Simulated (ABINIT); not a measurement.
Be3N2 (P6_3/mmc), treated twice.

Symmetry: P6_3/mmc, No. 194, hexagonal system. Conventional cell: a = 2.842 Å, b = 2.842 Å, c = 9.747 Å, α = 90.00°, β = 90.00°, γ = 120.00°. Nearest to Be lie 4 N at 1.67 to 1.81 Å. Nearest to Be lie 3 N at 1.64 Å. Nearest to N lie 6 Be at 1.81 Å. N has 5 Be at 1.64 to 1.67 Å nearest. Farther neighbours and most contacts between anions are not listed.

```
Be N
1.0
     2.84168    0.00000    0.00000
    -1.42084    2.46097    0.00000
     0.00000    0.00000    9.74684
Be N
6 4
Cartesian
  0.0000 1.6406 0.7650
  1.4208 0.8203 5.6384
  1.4208 0.8203 8.9819
  0.0000 1.6406 4.1084
  0.0000 0.0000 2.4367
  0.0000 0.0000 7.3101
  0.0000 0.0000 0.0000
  0.0000 0.0000 4.8734
  0.0000 1.6406 2.4367
  1.4208 0.8203 7.3101
```

The cell and positions are those that the Materials Project relaxed with its own functionals (PBE, PBE+U or r2SCAN), kept fixed.

The first (ABINIT, G0W0 on PBEsol, norm-conserving files, 6×6×2 mesh, 77 bands, screening to 68.6 eV, Godby-Needs plasmon pole) moved the gap on the mesh from 3.25 eV to 4.48 eV.

Q: What gap does the second give (ABINIT, G0W0 on PBEsol, norm-conserving files, 6×6×2 mesh, 467 bands, screening to 274.8 eV, Godby-Needs plasmon pole)?

4.87 eV, that is +0.39 eV from the first. More bands and a higher cutoff deepen the correlation part, unequally for the two edges.

Wall times in the study that this comes from, which may hold more runs than are used here (ABINIT, PBEsol, Be3N2, 10 atoms, cutoff 38 Ha), all on 4 MPI ranks of Arm Neoverse V1, shared host:

| run | k-mesh | bands | screening cutoff | frequencies | wall time |
| --- | --- | --- | --- | --- | --- |
| SCF | 9×9×2 | – | – | – | 38 s |
| states at fixed density | 6×6×2 | 513 | – | – | 14 min |
| screening | 6×6×2 | 77 | 2.5 Ha | plasmon pole | 58 s |
| G0W0 self-energy | 6×6×2 | 77 | 2.5 Ha | plasmon pole | 8.7 s |
| screening | 6×6×2 | 467 | 10.1 Ha | plasmon pole | 35 min |
| G0W0 self-energy | 6×6×2 | 467 | 10.1 Ha | plasmon pole | 15 min |

Each time is that of one step. Some steps read the files of earlier runs, which need not all be listed here.

[Paths, hosts, dates, memory and timing lines, banners, echoed tables and standing remarks are left out of the program output.]

[Logs are printed without paths, hosts, clocks, repeated set-up lines and the standing remarks that a program may print on its own settings, such as how far it seeks lower states.]

[Runs of the session that timed out or met a known fault of the program may be left out.]

[Hosts, paths, dates, database ids (printed as entryN), source tags and the programs' standing remarks are cut or masked in the printed files.]

[G0W0 gaps are taken among the corrected bands and points alone; a level outside them can change the order at an edge.]

[Where the unnamed code stands beside ABINIT at settings called matched, ABINIT's density can come from a denser mesh and the files from another edition; pairs whose starting gaps differed by over 0.03 eV were left out, so agreement reads better than it is.]
